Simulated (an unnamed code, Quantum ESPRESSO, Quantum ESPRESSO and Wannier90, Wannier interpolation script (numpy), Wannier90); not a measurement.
# VPt2: intrinsic spin Hall effect

Wanted: a Wannier model of VPt2 with spin–orbit coupling and its spin Hall conductivity.

Calculated with Quantum ESPRESSO and Wannier90; PBEsol, plane waves, spinors with spin–orbit coupling; Wannier interpolation.

## 1. The starting structure

It takes space group Immm (No. 71, orthorhombic). Conventional cell: a = 2.730 Å, b = 3.800 Å, c = 8.323 Å, α = 90.00°, β = 90.00°, γ = 90.00°. Nearest to V lie 10 Pt at 2.69 to 2.84 Å and 2 V at 2.73 Å. Nearest to Pt lie 7 Pt at 2.65 to 2.79 Å and 5 V at 2.69 to 2.84 Å. Farther neighbours are not listed.

The cell is taken from the Crystallography Open Database. 

## 2. The state with spin–orbit coupling

A spin Hall current needs spin–orbit coupling here, so the states are spinors from the start. The run fixes the density and the energy scale for the windows of the Wannier step.

scf.in

```
&control
  calculation = 'scf', prefix = 'w', outdir = './tmp', pseudo_dir = './pseudo'
/
&system
  ibrav = 0, nat = 3, ntyp = 2
  ecutwfc = 71
  occupations = 'smearing', smearing = 'fd', degauss = 0.003675
  nbnd = 81
  noncolin = .true., lspinorb = .true.
/
&electrons
  conv_thr = 1e-09, mixing_beta = 0.4, mixing_mode = 'plain', electron_maxstep = 100
/
CELL_PARAMETERS angstrom
 -1.36500000 1.90000000 4.16150000
 1.36500000 -1.90000000 4.16150000
 1.36500000 1.90000000 -4.16150000
ATOMIC_SPECIES
 V 1.0 V.upf
 Pt 1.0 Pt.upf
ATOMIC_POSITIONS crystal
 V 0.00000000 0.00000000 0.00000000
 Pt 0.65900000 0.65900000 0.00000000
 Pt 0.34100000 0.34100000 0.00000000
K_POINTS automatic
 9 9 9 0 0 0
```

Started as:

```bash
OMP_NUM_THREADS=1 mpirun -n 4 pw.x -nk 4 -in scf.in > scf.out
```

The log of the run:

```text
[excerpt: banner, timings and solver notes left out]
Program PWSCF v.7.5 starts
     bravais-lattice index     =            0
     lattice parameter (alat)  =       9.0216  a.u.
     unit-cell volume          =     291.3351 (a.u.)^3
     number of atoms/cell      =            3
     number of atomic types    =            2
     number of electrons       =        49.00
     number of Kohn-Sham states=           81
     kinetic-energy cutoff     =      71.0000  Ry
     charge density cutoff     =     284.0000  Ry
     scf convergence threshold =      1.0E-09
     mixing beta               =       0.4000
     number of iterations used =            8  plain     mixing
     Exchange-correlation= PBESOL
                           (   1   4  10   8   0   0   0)
     Non magnetic calculation with spin-orbit
     celldm(1)=   9.021598  celldm(2)=   0.000000  celldm(3)=   0.000000
     celldm(4)=   0.000000  celldm(5)=   0.000000  celldm(6)=   0.000000
     crystal axes: (cart. coord. in units of alat)
               a(1) = (  -0.285922   0.397987   0.871696 )
               a(2) = (   0.285922  -0.397987   0.871696 )
               a(3) = (   0.285922   0.397987  -0.871696 )
     reciprocal axes: (cart. coord. in units 2 pi/alat)
               b(1) = ( -0.000000  1.256322  0.573594 )
               b(2) = (  1.748727  0.000000  0.573594 )
               b(3) = (  1.748727  1.256322  0.000000 )
     PseudoPot. # 1 for V  read from file:
     ./pseudo/V.upf
     Pseudo is Norm-conserving + core correction, Zval = 13.0
     Generated using ONCVPSP code by D. R. Hamann
     PseudoPot. # 2 for Pt read from file:
     ./pseudo/Pt.upf
     Pseudo is Norm-conserving + core correction, Zval = 18.0
     Generated using ONCVPSP code by D. R. Hamann
     atomic species   valence    mass     pseudopotential
     V                13.00     1.00000     V ( 1.00)
     Pt               18.00     1.00000     Pt( 1.00)
      8 Sym. Ops., with inversion, found
   Cartesian axes
     site n.     atom                  positions (alat units)
         1        V      tau(   1) = (   0.0000000   0.0000000   0.0000000  )
         2        Pt     tau(   2) = (  -0.0000000  -0.0000000   1.1488959  )
         3        Pt     tau(   3) = (   0.0000000   0.0000000   0.5944970  )
     number of k points=   125  Fermi-Dirac smearing, width (Ry)=  0.0037
     Number of k-points >= 100: set verbosity='high' to print them.
     Dense  grid:    23593 G-vectors     FFT dimensions: (  50,  50,  50)
[... cut ...]
     estimated scf accuracy    <       0.00007867 Ry
     iteration #  8     ecut=    71.00 Ry     beta= 0.40
     total energy              =    -670.66595861 Ry
     estimated scf accuracy    <       0.00008310 Ry
     iteration #  9     ecut=    71.00 Ry     beta= 0.40
     total energy              =    -670.66596452 Ry
     estimated scf accuracy    <       0.00000553 Ry
     iteration # 10     ecut=    71.00 Ry     beta= 0.40
     total energy              =    -670.66595870 Ry
     estimated scf accuracy    <       0.00005394 Ry
     iteration # 11     ecut=    71.00 Ry     beta= 0.40
     total energy              =    -670.66596216 Ry
     estimated scf accuracy    <       0.00000032 Ry
     iteration # 12     ecut=    71.00 Ry     beta= 0.40
     total energy              =    -670.66596216 Ry
     estimated scf accuracy    <       0.00000013 Ry
     iteration # 13     ecut=    71.00 Ry     beta= 0.40
     total energy              =    -670.66596216 Ry
     estimated scf accuracy    <       0.00000002 Ry
     iteration # 14     ecut=    71.00 Ry     beta= 0.40
     End of self-consistent calculation
     Number of k-points >= 100: set verbosity='high' to print the bands.
     the Fermi energy is    21.9347 ev
!    total energy              =    -670.66596216 Ry
     estimated scf accuracy    <          3.5E-10 Ry
     smearing contrib. (-TS)   =      -0.00119450 Ry
     internal energy E=F+TS    =    -670.66476766 Ry
     The total energy is F=E-TS. E is the sum of the following terms:
     one-electron contribution =    -150.45774128 Ry
     hartree contribution      =     105.38025473 Ry
     xc contribution           =    -117.51559210 Ry
     ewald contribution        =    -508.07168901 Ry
     convergence has been achieved in  14 iterations
     XML data file, charge density, pseudopotentials, collected wavefunctions
     Called by init_run:
     Called by electrons:
     Called by c_bands:
     Called by *egterg:
     Called by h_psi:
                                        0.00s GPU  (    1423 calls)
     General routines
     Parallel routines
=------------------------------------------------------------------------------=
   JOB DONE.
=------------------------------------------------------------------------------=
=------------------------------------------------------------------------------=
   JOB DONE.
=------------------------------------------------------------------------------=
```

Run time: 8.9 min. Hardware: 4 MPI ranks of Intel Xeon at 2.70GHz, shared host.

This step gave:

- Fermi energy: 21.93 eV

The run, held to time reversal, converged; its Fermi energy lies at 21.93 eV on this program's zero.

## 3. States along a path

A path that lies mostly off the mesh serves as the test of the interpolation.

bands.in

```
&control
  calculation = 'bands', prefix = 'w', outdir = './tmp', pseudo_dir = './pseudo', verbosity = 'low'
/
&system
  ibrav = 0, nat = 3, ntyp = 2
  ecutwfc = 71
  occupations = 'smearing', smearing = 'fd', degauss = 0.003675
  nbnd = 81
  noncolin = .true., lspinorb = .true.
/
&electrons
  conv_thr = 1e-09, mixing_beta = 0.4, mixing_mode = 'plain', electron_maxstep = 100, diago_full_acc = .true.
/
CELL_PARAMETERS angstrom
 -1.36500000 1.90000000 4.16150000
 1.36500000 -1.90000000 4.16150000
 1.36500000 1.90000000 -4.16150000
ATOMIC_SPECIES
 V 1.0 V.upf
 Pt 1.0 Pt.upf
ATOMIC_POSITIONS crystal
 V 0.00000000 0.00000000 0.00000000
 Pt 0.65900000 0.65900000 0.00000000
 Pt 0.34100000 0.34100000 0.00000000
K_POINTS crystal_b
6
 0.00000000 0.00000000 0.00000000 10
 0.50000000 0.50000000 -0.50000000 10
 0.27689710 0.72310290 -0.27689710 10
 -0.27689710 0.27689710 0.27689710 10
 0.00000000 0.00000000 0.00000000 10
 0.30211316 -0.30211316 0.30211316 10
```

Started as:

```bash
OMP_NUM_THREADS=1 mpirun -n 4 pw.x -nk 4 -in bands.in > bands.out
```

The log of the run:

```text
[excerpt: banner, timings and solver notes left out]
[banner, memory and clock lines left out]
     bravais-lattice index     =            0
     lattice parameter (alat)  =       9.0216  a.u.
     unit-cell volume          =     291.3351 (a.u.)^3
     number of atoms/cell      =            3
     number of atomic types    =            2
     number of electrons       =        49.00
     number of Kohn-Sham states=           81
     kinetic-energy cutoff     =      71.0000  Ry
     charge density cutoff     =     284.0000  Ry
     Exchange-correlation= PBESOL
[...]
17.6971  17.6971  18.5872  18.5872  18.9895  18.9895  19.1369  19.1369
    19.3407  19.3407  19.5467  19.5467  20.6468  20.6468  20.6987  20.6987
    21.2463  21.2463  21.5361  21.5361  22.8214  22.8214  23.0060  23.0060
    23.3572  23.3572  23.5999  23.5999  31.3168  31.3168  32.3933  32.3933
    36.5712  36.5712  37.3943  37.3943  37.5246  37.5246  38.0553  38.0553
    38.6711  38.6711  41.1393  41.1393  42.5960  42.5960  42.7290  42.7290
    43.1012
     XML data file, pseudopotentials, collected wavefunctions
                                        0.00s GPU  (     481 calls)
                                        0.00s GPU  (     481 calls)
```

Elapsed: 1.9 min, on 4 MPI ranks; 7.4 min of CPU time.

## 4. States on the Wannier mesh

This interface needs every point of a uniform mesh, without symmetry, and many empty states for the outer window.

nscf.in

```
&control
  calculation = 'nscf', prefix = 'w', outdir = './tmp', pseudo_dir = './pseudo', verbosity = 'low'
/
&system
  ibrav = 0, nat = 3, ntyp = 2
  ecutwfc = 71
  occupations = 'smearing', smearing = 'fd', degauss = 0.003675
  nbnd = 134
  noncolin = .true., lspinorb = .true.
  nosym = .true., noinv = .true.
/
&electrons
  conv_thr = 1e-09, mixing_beta = 0.4, mixing_mode = 'plain', electron_maxstep = 100, diago_full_acc = .true.
/
CELL_PARAMETERS angstrom
 -1.36500000 1.90000000 4.16150000
 1.36500000 -1.90000000 4.16150000
 1.36500000 1.90000000 -4.16150000
ATOMIC_SPECIES
 V 1.0 V.upf
 Pt 1.0 Pt.upf
ATOMIC_POSITIONS crystal
 V 0.00000000 0.00000000 0.00000000
 Pt 0.65900000 0.65900000 0.00000000
 Pt 0.34100000 0.34100000 0.00000000
K_POINTS crystal
216
 0.0000000000 0.0000000000 0.0000000000 0.00462963
 0.0000000000 0.0000000000 0.1666666667 0.00462963
 0.0000000000 0.0000000000 0.3333333333 0.00462963
 ... (the rest of the uniform mesh)
```

Started as:

```bash
OMP_NUM_THREADS=1 mpirun -n 4 pw.x -nk 4 -in nscf.in > nscf.out
```

The log of the run:

```text
[excerpt: banner, timings and solver notes left out]
[banner, memory and clock lines left out]
     bravais-lattice index     =            0
     lattice parameter (alat)  =       9.0216  a.u.
     unit-cell volume          =     291.3351 (a.u.)^3
     number of atoms/cell      =            3
     number of atomic types    =            2
     number of electrons       =        49.00
     number of Kohn-Sham states=          134
     kinetic-energy cutoff     =      71.0000  Ry
     charge density cutoff     =     284.0000  Ry
[...]
Dense  grid:    23593 G-vectors     FFT dimensions: (  50,  50,  50)
     The potential is recalculated from file :
     ./tmp/w.save/charge-density
     Starting wfcs are   60 randomized atomic wfcs +   74 random wfcs
     Band Structure Calculation
     End of band structure calculation
     Number of k-points >= 100: set verbosity='high' to print the bands.
     the Fermi energy is    21.9044 ev
     (compare with:    21.9347 eV, computed in scf)
     XML data file, pseudopotentials, collected wavefunctions
                                        0.00s GPU  (    2029 calls)
                                        0.00s GPU  (    2029 calls)
```

Run time: 18 min. Hardware: 4 MPI ranks; 73 min of CPU time.

## 5. The interface to Wannier90

Overlaps between neighbouring points give spreads and the position operator; the spin matrices serve the spin current.

pw2wan.in

```
&inputpp
  outdir = './tmp', prefix = 'w', seedname = 'w'
  write_mmn = .true., write_amn = .true., write_spn = .true., spn_formatted = .true.
/
```

Started as:

```bash
OMP_NUM_THREADS=1 mpirun -n 4 pw2wannier90.x -in pw2wan.in > pw2wannier90.out
```

The log of the run:

```text
[excerpt: banner, timings and solver notes left out]
[banner, memory and clock lines left out]
     Reading nscf_save data
     ./tmp/w.save/
     IMPORTANT: XC functional enforced from input :
     Exchange-correlation= PBESOL
                           (   1   4  10   8   0   0   0)
     Any further DFT definition will be discarded
     Please, verify this is what you really want
     Reading collected, re-writing distributed wavefunctions
      Spin CASE ( non-collinear )
  Wannier mode is: standalone
  -----------------
  *** Reading nnkp
  -----------------
[...]
0.000000    0.000000    0.000000  1  1  1    1.000000
[... cut ...]
  *** Compute  A projections
  Number of local k points =      216
  AMN calculated
  ---------------
  *** Compute  M
  ---------------
  Number of local k points =      216
  MMN calculated
  ------------------
  *** Compute  Spin
  ------------------
  Number of local k points =      216
  SPIN calculated
  *** Orbital terms are not computed
  *** SHC terms are not computed
  ----------------
  *** Write bands
  ----------------
  *** Plot info is not printed
  *** Parity info is not printed
  ------------
  *** Stop pp
  ------------
     Internal routines:
     Internal routines:
```

Elapsed: 3.4 min, on 4 MPI ranks.

## 6. Subspace and localisation

Wannier90 first disentangles the subspace, then fixes the gauge.

w.win

```
num_wann = 54
num_bands = 110
exclude_bands = 1-24
dis_win_max = 65.36
dis_froz_max = 24.93
dis_num_iter = 200
dis_conv_tol = 1e-7
dis_mix_ratio = 0.8
num_iter = 200
conv_tol = 1e-6
conv_window = 4
num_print_cycles = 50
guiding_centres = true
spinors = true
spn_formatted = true
write_u_matrices = true
begin projections
f=0.000000,0.000000,0.000000:s;p;d
f=0.659000,0.659000,0.000000:s;p;d
f=0.341000,0.341000,0.000000:s;p;d
end projections
begin unit_cell_cart
ang
 -1.36500000 1.90000000 4.16150000
 1.36500000 -1.90000000 4.16150000
 1.36500000 1.90000000 -4.16150000
end unit_cell_cart
begin atoms_frac
V 0.00000000 0.00000000 0.00000000
Pt 0.65900000 0.65900000 0.00000000
Pt 0.34100000 0.34100000 0.00000000
end atoms_frac
mp_grid = 6 6 6
begin kpoints
 0.0000000000 0.0000000000 0.0000000000
 0.0000000000 0.0000000000 0.1666666667
 0.0000000000 0.0000000000 0.3333333333
 ... (the rest of the uniform mesh)
end kpoints
```

Started as:

```bash
OMP_NUM_THREADS=1 mpirun -n 4 wannier90.x w > wannier90.out
```

The log of the run:

```text
[excerpt: banners, tables of k-points and intermediate centres left out]
                                    SYSTEM
                                    ------
                              Lattice Vectors (Ang)
                    a_1    -1.365000   1.900000   4.161500
                    a_2     1.365000  -1.900000   4.161500
                    a_3     1.365000   1.900000  -4.161500
                   Unit Cell Volume:      43.17140  (Ang^3)
                        Reciprocal-Space Vectors (Ang^-1)
                    b_1     0.000000   1.653470   0.754918
                    b_2     2.301533   0.000000   0.754918
                    b_3     2.301533   1.653470   0.000000
 *----------------------------------------------------------------------------*
 |   Site       Fractional Coordinate          Cartesian Coordinate (Ang)     |
 +----------------------------------------------------------------------------+
 | v    1   0.00000   0.00000   0.00000   |    0.00000   0.00000   0.00000    |
 | pt   1   0.65900   0.65900   0.00000   |   -0.00000  -0.00000   5.48486    |
 | pt   2   0.34100   0.34100   0.00000   |    0.00000   0.00000   2.83814    |
 *----------------------------------------------------------------------------*
                                ------------
[... cut ...]
  WF centre and spread   36  ( -0.050502, -0.062784,  5.484778 )     0.84093353
  WF centre and spread   37  ( -0.298144,  0.111098,  3.385100 )     1.08655726
  WF centre and spread   38  (  0.288770, -0.095291,  3.382257 )     1.08098169
  WF centre and spread   39  ( -0.210988,  0.023429,  2.126421 )     1.05901725
  WF centre and spread   40  (  0.198196, -0.012715,  2.126857 )     1.06051238
  WF centre and spread   41  (  0.559132,  0.033191,  3.237858 )     1.07698510
  WF centre and spread   42  ( -0.561051, -0.024889,  3.234601 )     1.07438661
  WF centre and spread   43  ( -0.077084, -0.737884,  2.935945 )     1.09281335
  WF centre and spread   44  (  0.073459,  0.739358,  2.921482 )     1.08785486
  WF centre and spread   45  ( -0.113076,  0.646536,  2.816672 )     1.08476947
  WF centre and spread   46  (  0.091258, -0.684992,  2.817096 )     1.07354458
  WF centre and spread   47  (  0.389266,  0.006789,  2.497310 )     1.06247554
  WF centre and spread   48  ( -0.382770, -0.004415,  2.506180 )     1.05682609
  WF centre and spread   49  ( -0.004309, -0.084684,  2.784723 )     0.84424248
  WF centre and spread   50  (  0.003638,  0.073993,  2.801255 )     0.83506063
  WF centre and spread   51  ( -0.302292,  0.020625,  2.851180 )     0.95487222
  WF centre and spread   52  (  0.345003, -0.005099,  2.847279 )     0.96063162
  WF centre and spread   53  (  0.067757, -0.020394,  2.834984 )     0.83139865
  WF centre and spread   54  ( -0.064357,  0.014407,  2.834427 )     0.82842272
  Sum of centres and spreads ( -0.008970, -0.010818,149.814536 )    53.67714528
         Spreads (Ang^2)       Omega I      =    42.146280676
        ================       Omega D      =     0.013864284
                               Omega OD     =    11.517000038
    Final Spread (Ang^2)       Omega Total  =    53.677144998
 Writing checkpoint file w.chk... done
 *---------------------------------------------------------------------------*
 |                               PLOTTING                                    |
 *---------------------------------------------------------------------------*
 *===========================================================================*
 *===========================================================================*
 All done: wannier90 exiting
```

Hardware: 4 MPI ranks.

Wannier90's subspace iteration was stopped at its cap, which is common practice; the check of the interpolation is the first test of the model.

This step gave:

```
gauge-invariant spread : 42.15 Å²
diagonal spread        : 0.01386 Å²
off-diagonal spread    : 11.52 Å²
total spread           : 53.68 Å²
```

[end of part 1 of 2]

[Logs and program files are shortened in this print: banners, set-up blocks, solver, clock and traceback lines can be left out without a mark of their own.]

[Logs are printed without paths, hosts, clocks, repeated set-up lines and the standing remarks that a program may print on its own settings, such as how far it seeks lower states.]

[Hosts, paths, dates, database ids (printed as entryN), source tags and the programs' standing remarks are cut or masked in the printed files.]

[Where a cell is said to come from a database of computed structures, the database is the Materials Project.]

[Lattice constants of own cells that a recipe calls measured were typed without a cited source.]
